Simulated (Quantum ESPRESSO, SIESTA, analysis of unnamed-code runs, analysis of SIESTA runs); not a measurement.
# Al_Ca in CaF2 (Fm-3m): how far do the levels depend on the k-points? (SIESTA)

Question: at which Fermi levels does Al_Ca in CaF2 (Fm-3m) change its charge, and how much of the answer depends on the k-points? The model is a cell of 81 host atoms with 1 Ca taken out and 1 Al put in.

Calculated with SIESTA 5.4.2; SIESTA numerical-orbital DFT, PBEsol, DZP basis, PseudoDojo 0.4.1 potentials converted to PSML; charged supercells in a uniform background, point-charge correction with alignment at far sites.

This is a report of a sequence of runs, with most program output left out.

### 1. The starting structure

The cell holds 81 atoms: 26 Ca, 54 F and 1 Al. Its edges and angles: a = 11.690 Å, b = 11.690 Å, c = 11.690 Å, α = 60.0°, β = 60.0°, γ = 60.0°. It derives from CaF2 (space group Fm-3m). Nearest the centre at fractional (0.333, 0.667, 0.667): Al52 at 0.00 Å, F23 at 2.39 Å, F51 at 2.39 Å, F17 at 2.39 Å, F27 at 2.39 Å, F41 at 2.39 Å, F45 at 2.39 Å, F14 at 2.39 Å.

As a file:

Known beforehand: the electronic dielectric constant, 2.32, and the static one, 8.09, from a response run on this crystal (DFPT, PBEsol, Quantum ESPRESSO) at that run's own cell.

The cell's shortest repeat is 11.7 Å.

The primitive cell was relaxed at this level beforehand, to 41.83 Å³.

The defect-free supercell was relaxed beforehand, from displaced atoms: they ended at most 0.01 Å from the sites they started about, so the symmetric structure holds.

### 2. Band edges

Levels are counted from the valence top, which comes from the unit cell, dense mesh; the energy of the host comes from the defect-free supercell at the defects' own k-points, so that the host's part of the sampling error cancels.

host.fdf reads:

```
SystemName                      CaF2
SystemLabel                     host
NumberOfSpecies                 2
NumberOfAtoms                   3
%block ChemicalSpeciesLabel
  1   20 Ca
  2    9 F
%endblock ChemicalSpeciesLabel
LatticeConstant                 1.0 Ang
%block LatticeVectors
     0.000158000     2.755377000     2.755377000
     2.755377000     0.000158000     2.755377000
     2.755377000     2.755377000     0.000158000
%endblock LatticeVectors
AtomicCoordinatesFormat         Fractional
%block AtomicCoordinatesAndAtomicSpecies
     0.000000000     0.000000000     0.000000000  1
     0.750001270     0.750001270     0.750001270  2
     0.249998730     0.249998730     0.249998730  2
%endblock AtomicCoordinatesAndAtomicSpecies
%block kgrid.MonkhorstPack
   10   0   0  0.00
    0  10   0  0.00
    0   0  10  0.00
%endblock kgrid.MonkhorstPack
XC.Functional                   GGA
XC.Authors                      PBEsol
PAO.BasisSize                   DZP
PAO.EnergyShift                 0.005 Ry
Mesh.Cutoff                     300 Ry
OccupationFunction              FD
ElectronicTemperature           0.01 eV
MaxSCFIterations                150
SCF.MustConverge                true
SCF.Mixer.Method                Pulay
SCF.Mixer.Weight                0.2
SCF.Mixer.History               10
SCF.DM.Tolerance                1.0e-4
SCF.H.Tolerance                 1.0e-3 eV
WriteForces                     true
Charge.Mulliken                 end
```

Run with:

```sh
OMP_NUM_THREADS=1 siesta host.fdf > host.out
```

Run time: 12 s. Hardware: 1 MPI rank of Arm Neoverse V2, shared host; peak memory 0.19 GiB.

The gap at this level is 6.52 eV.

Test of the sampling: at one point at (¼, ¼, ¼) the host's energy lies 1 meV an atom below its value on the primitive cell's dense mesh, close enough for the relaxations.

### 3. Relaxing each charge state

Each state starts from the atoms near the defect displaced at random, so that no symmetry of the ideal site is imposed. An odd electron count needs spin polarisation, and the total moment is held fixed to keep the state apart from its neighbours in spin. Charge 0 is shown in full.

defect.fdf reads:

```
SystemName                      Ca26AlF54
SystemLabel                     defect
NumberOfSpecies                 3
NumberOfAtoms                   81
%block ChemicalSpeciesLabel
  1   20 Ca
  2    9 F
  3   13 Al
%endblock ChemicalSpeciesLabel
LatticeConstant                 1.0 Ang
%block LatticeVectors
     0.000474000     8.266131000     8.266131000
     8.266131000     0.000474000     8.266131000
     8.266131000     8.266131000     0.000474000
%endblock LatticeVectors
AtomicCoordinatesFormat         Fractional
%block AtomicCoordinatesAndAtomicSpecies
     0.000000000     0.000000000     0.000000000  1
     0.250000423     0.250000423     0.250000423  2
     0.083332910     0.083332910     0.083332910  2
     0.000000000     0.000000000     0.333333333  1
     0.250000423     0.250000423     0.583333757  2
     0.083332910     0.083332910     0.416666243  2
     0.000464380     0.003159476     0.661706135  1
     0.250000423     0.250000423     0.916667090  2
     0.083332910     0.083332910     0.749999577  2
     0.000000000     0.333333333     0.000000000  1
     0.250000423     0.583333757     0.250000423  2
     0.083332910     0.416666243     0.083332910  2
     0.000000000     0.333333333     0.333333333  1
     0.246820473     0.585877868     0.580505056  2
     0.083332910     0.416666243     0.416666243  2
     0.000000000     0.333333333     0.666666667  1
     0.245148207     0.585146298     0.916583717  2
     0.083332910     0.416666243     0.749999577  2
     0.000634260     0.662720288     0.004406550  1
     0.250000423     0.916667090     0.250000423  2
     0.083332910     0.749999577     0.083332910  2
     0.000000000     0.666666667     0.333333333  1
     0.254590894     0.917416698     0.580072798  2
     0.083332910     0.749999577     0.416666243  2
    -0.002275945     0.669867648     0.662984201  1
     0.250000423     0.916667090     0.916667090  2
     0.088171481     0.746493565     0.749327164  2
     0.333333333     0.000000000     0.000000000  1
     0.583333757     0.250000423     0.250000423  2
     0.416666243     0.083332910     0.083332910  2
     0.328186733     0.001849298     0.335772003  1
     0.583333757     0.250000423     0.583333757  2
     0.416666243     0.083332910     0.416666243  2
     0.335356429     0.001969825     0.661457205  1
     0.583333757     0.250000423     0.916667090  2
     0.416666243     0.083332910     0.749999577  2
     0.337010752     0.328632886     0.000986392  1
     0.583333757     0.583333757     0.250000423  2
     0.416666243     0.416666243     0.083332910  2
     0.333333333     0.333333333     0.333333333  1
     0.579718053     0.581054471     0.585593867  2
     0.416666243     0.416666243     0.416666243  2
     0.330727853     0.337100646     0.668818268  1
     0.583333757     0.583333757     0.916667090  2
     0.421342485     0.412975226     0.748952101  2
     0.329095043     0.665708284     0.004048735  1
     0.583333757     0.916667090     0.250000423  2
     0.416666243     0.749999577     0.083332910  2
     0.338033127     0.665539764     0.333397313  1
     0.583333757     0.916667090     0.583333757  2
     0.415012584     0.751075978     0.420987791  2
     0.337569689     0.668137310     0.663500099  3
     0.583333757     0.916667090     0.916667090  2
     0.421262131     0.746422270     0.750527907  2
     0.666666667     0.000000000     0.000000000  1
     0.916667090     0.250000423     0.250000423  2
     0.749999577     0.083332910     0.083332910  2
     0.666666667     0.000000000     0.333333333  1
     0.916667090     0.250000423     0.583333757  2
     0.749999577     0.083332910     0.416666243  2
     0.666666667     0.000000000     0.666666667  1
     0.916667090     0.250000423     0.916667090  2
     0.749999577     0.083332910     0.749999577  2
     0.666666667     0.333333333     0.000000000  1
     0.916667090     0.583333757     0.250000423  2
     0.749999577     0.416666243     0.083332910  2
     0.666666667     0.333333333     0.333333333  1
     0.916667090     0.583333757     0.583333757  2
     0.749999577     0.416666243     0.416666243  2
     0.665554419     0.329465754     0.667157493  1
     0.916667090     0.583333757     0.916667090  2
     0.749999577     0.416666243     0.749999577  2
     0.666666667     0.666666667     0.000000000  1
     0.916667090     0.916667090     0.250000423  2
     0.749999577     0.749999577     0.083332910  2
     0.671424593     0.666933226     0.331614114  1
     0.916667090     0.916667090     0.583333757  2
     0.749999577     0.749999577     0.416666243  2
     0.669012193     0.665572204     0.669855940  1
     0.916667090     0.916667090     0.916667090  2
     0.749999577     0.749999577     0.749999577  2
%endblock AtomicCoordinatesAndAtomicSpecies
%block kgrid.MonkhorstPack
    1   0   0  0.25
    0   1   0  0.25
    0   0   1  0.25
%endblock kgrid.MonkhorstPack
XC.Functional                   GGA
XC.Authors                      PBEsol
PAO.BasisSize                   DZP
PAO.EnergyShift                 0.005 Ry
Mesh.Cutoff                     300 Ry
Spin                            polarized
%block DM.InitSpin
    17   0.200
    23   0.200
    27   0.200
    51   0.200
    52   0.200
%endblock DM.InitSpin
Spin.Fix                        true
Spin.Total                      1.0
OccupationFunction              FD
ElectronicTemperature           0.01 eV
MaxSCFIterations                150
SCF.MustConverge                true
SCF.Mixer.Method                Pulay
SCF.Mixer.Weight                0.1
SCF.Mixer.History               10
SCF.DM.Tolerance                3.0e-4
SCF.H.Tolerance                 3.0e-3 eV
WriteForces                     true
Charge.Mulliken                 end
SaveRho                         true
SaveElectrostaticPotential      true
Charge.Hirshfeld                end
Charge.Voronoi                  end
MD.TypeOfRun                    Broyden
MD.Steps                        90
MD.MaxForceTol                  0.04 eV/Ang
MD.MaxDispl                     0.15 Ang
WriteCoorStep                   true
AtomCoorFormatOut               Fractional
```

Run with:

```sh
OMP_NUM_THREADS=1 siesta defect.fdf > defect.out
```

Elapsed: 27 min, on 1 MPI rank; peak memory 0.92 GiB.

The steps and moves of this run count from the displaced start.

The steps of the relaxation:

```tsv
step	energy less that of the first step (eV)	largest force (eV/Å)
0	0.0000	0.7038
1	-0.0987	0.5045
2	-0.2579	0.2980
3	-0.3026	0.1572
4	-0.3102	0.1251
5	-0.3229	0.0808
6	-0.3244	0.0867
7	-0.3263	0.0953
8	-0.3264	0.0950
9	-0.3265	0.0964
10	-0.3233	0.0724
11	-0.3216	0.0629
12	-0.3180	0.0433
```

The atoms that moved most (Å):

```tsv
atom	dx	dy	dz	length
F54	-0.022	-0.085	-0.051	0.102
F14	0.028	0.081	0.041	0.096
F45	0.067	-0.062	0.025	0.095
F17	-0.055	0.010	0.065	0.086
F23	-0.022	0.039	-0.072	0.085
F41	0.057	-0.040	-0.007	0.070
Ca19	-0.025	-0.039	0.045	0.065
Ca25	0.001	0.063	0.010	0.064
```

Neighbours of Al52 at the end:

```tsv
atom	distance (Å)
F51	2.263
F41	2.265
F54	2.291
F23	2.301
F27	2.323
F17	2.345
F45	2.347
F14	2.351
```

Energies on the run's own zero. States near gap, by row:

```tsv
spin	k	band	energy (eV)	filled by count
up	0	317	-9.802	1
up	0	318	-9.778	1
up	0	319	-9.77	1
up	0	320	-9.767	1
up	0	321	-4.737	1
up	0	322	-2.749	0
up	0	323	-1.659	0
up	0	324	-1.209	0
up	0	325	-1.201	0
down	0	316	-9.794	1
down	0	317	-9.793	1
down	0	318	-9.767	1
down	0	319	-9.757	1
down	0	320	-9.755	1
down	0	321	-3.979	0
down	0	322	-2.635	0
down	0	323	-1.609	0
down	0	324	-1.081	0
```

The states that were run, at one point at (¼, ¼, ¼), on 1 MPI rank of Arm Neoverse V2, shared host:

```tsv
charge	moment (μB)	outcome	structures computed	largest displacement of a host atom from its site (Å)	lowest empty less highest filled level (eV)	time
+1	0	converged	11	0.33	6.38	15 min
0	1	converged	13	0.10	0.76	27 min
```

Against the host's sites the lattice moves most at charge +1 (0.33 Å); the smallest move among the states is 0.10 Å.

### 4. Corrections and levels

A charged cell interacts with its images and the background. The point-charge term, screened by the static dielectric constant, takes that out, and the potential far from the defect is aligned with the host's.

By state, in eV; the first energy still holds the atoms taken out or put in:

```tsv
charge	moment (μB)	energy over the host, electrons at the valence top	point-charge term	potential shift at far sites	its spread	correction
0	1	992.627	0.000	-	-	0.000
+1	0	986.737	0.247	0.091	0.052	0.337
```

Potentials at atomic sites for charge +1, some of the atoms; distances and the model charge refer to the site on which the defect was built:

```tsv
atom	distance from that site (Å)	potential less the host's (eV)	point-charge model (eV)
F27	2.059	-0.225	-0.385
Ca19	3.873	-0.021	-0.017
Ca46	3.882	0.004	-0.016
F47	4.519	-0.001	0.034
F12	4.528	0.009	0.034
F18	4.532	0.025	0.034
Ca4	5.496	0.047	0.083
F68	6.002	0.203	0.069
Ca28	6.748	0.147	0.083
F66	7.150	0.141	0.102
```

Over the charge states the far sites scatter by a standard deviation of up to 0.05 eV about the model once its mean shift is taken off, which is the uncertainty of the alignment.

So at this level: (+1/0) at 5.55 eV (5.89 without the correction), in a gap of 6.52 eV.

### 5. SIESTA, PBEsol, DZP, 2×2×2

The k-points change from one point at (¼, ¼, ¼) to 2×2×2 shifted by half a step on the same structures. A defect state disperses through its periodic images, and a carrier in a host band fills it differently at other k-points; both move the energies of the states that hold these electrons.

defect.fdf reads:

```
SystemName                      Ca26AlF54
SystemLabel                     defect
NumberOfSpecies                 3
NumberOfAtoms                   81
%block ChemicalSpeciesLabel
  1   20 Ca
  2    9 F
  3   13 Al
%endblock ChemicalSpeciesLabel
LatticeConstant                 1.0 Ang
%block LatticeVectors
     0.000474000     8.266131000     8.266131000
     8.266131000     0.000474000     8.266131000
     8.266131000     8.266131000     0.000474000
%endblock LatticeVectors
AtomicCoordinatesFormat         Fractional
%block AtomicCoordinatesAndAtomicSpecies
     0.001074779    -0.001072056    -0.001070604  1
     0.250376748     0.249866202     0.249456918  2
[... 24 atom lines left out ...]
     0.117590900     0.739375593     0.737766042  2
[... 13 atom lines left out ...]
     0.553051454     0.592628344     0.594319196  2
[... 3 atom lines left out ...]
     0.406356404     0.445372057     0.740428215  2
[... 5 atom lines left out ...]
     0.405340939     0.739623017     0.449250576  2
     0.334347491     0.667505158     0.666168059  3
[... 1 atom line left out ...]
     0.406497972     0.740368589     0.740017256  2
[... 26 atom lines left out ...]
     0.750643326     0.749545289     0.749749024  2
%endblock AtomicCoordinatesAndAtomicSpecies
%block kgrid.MonkhorstPack
    2   0   0  0.50
    0   2   0  0.50
    0   0   2  0.50
%endblock kgrid.MonkhorstPack
XC.Functional                   GGA
XC.Authors                      PBEsol
PAO.BasisSize                   DZP
PAO.EnergyShift                 0.005 Ry
Mesh.Cutoff                     300 Ry
NetCharge                       1.0
OccupationFunction              FD
ElectronicTemperature           0.01 eV
MaxSCFIterations                150
SCF.MustConverge                true
SCF.Mixer.Method                Pulay
SCF.Mixer.Weight                0.2
SCF.Mixer.History               10
SCF.DM.Tolerance                1.0e-4
SCF.H.Tolerance                 1.0e-3 eV
WriteForces                     true
Charge.Mulliken                 end
SaveRho                         true
SaveElectrostaticPotential      true
Charge.Hirshfeld                end
Charge.Voronoi                  end
```

It took 3.9 min on 1 MPI rank; peak memory 0.8 GiB.

On the kept structures the largest force at this level is 0.08 eV/Å, so they are close to rest here too.

By state, in eV; the first energy still holds the atoms taken out or put in:

```tsv
charge	moment (μB)	energy over the host, electrons at the valence top	point-charge term	potential shift at far sites	its spread	correction
0	1	992.613	0.000	-	-	0.000
+1	0	986.698	0.247	0.090	0.052	0.337
```

Against the first level the gap goes from 6.52 to 6.52 eV, and the level that moves most, (+1/0), from 5.55 to 5.58 eV. Both gaps come from the dense mesh of the unit cell, so this step does not test the gap.

### 6. Side by side

Gap and levels in eV, each above its own valence top, and the processor time of the defect runs (shared machines):

```tsv
level of method	gap	(+1/0)	runs	core time
SIESTA, PBEsol, DZP, k = ¼	6.52	5.55	relaxations	42 min
SIESTA, PBEsol, DZP, 2×2×2	6.52	5.58	single points	12 min
```

### 7. Summary of results

```
gap of the host (SIESTA, PBEsol)                                                        : 6.52 eV
largest shift of a level that keeps clear of the band edges, SIESTA, PBEsol, DZP, 2×2×2 : 0.03 eV
level (plus 1/0), SIESTA, PBEsol, DZP, k = ¼                                            : 5.55 eV above the valence top
level (plus 1/0), SIESTA, PBEsol, DZP, 2×2×2                                            : 5.58 eV above the valence top
```

**Reading.** At the level trusted most (SIESTA, PBEsol, DZP, 2×2×2) the charge changes at 5.58 eV (+1/0) above the valence top, in a gap of 6.52 eV. Going to PBEsol, DZP, 2×2×2 moves the levels that keep clear of the band edges by at most 0.03 eV. Formation energies are not given at the first level: a reference phase is missing there, or was set aside because this basis describes it badly (a cell off by over 15 % in volume, or a metal left under stress). Only the charges 0 and +1 were placed; others may be stable too. SIESTA's default basis gives Ca no d functions, which their compounds' conduction bands and lattices need. What this leaves open: PBEsol makes the gap too small and tends to spread out bound carriers.

[Logs are printed without paths, hosts, clocks, repeated set-up lines and the standing remarks that a program may print on its own settings, such as how far it seeks lower states.]

[Hosts, paths, dates, database ids (printed as entryN), source tags and the programs' standing remarks are cut or masked in the printed files.]

[For some hosts the program warned that the k-mesh of the response run may be too coarse for force constants and the static dielectric constant; such warnings are not shown here.]

[Charge tables in the logs are Mulliken or Hirshfeld populations, whose sizes and signs can differ; where basis functions stand at a vacancy, SIESTA counts their charge against the missing atom's valence.]

[In relaxation paths of CP2K, step 0 can be the structure after the first move, since the trajectory file begins there, and the last row can be the final structure solved once more.]

[This study's Quantum ESPRESSO runs used version 7.5.]
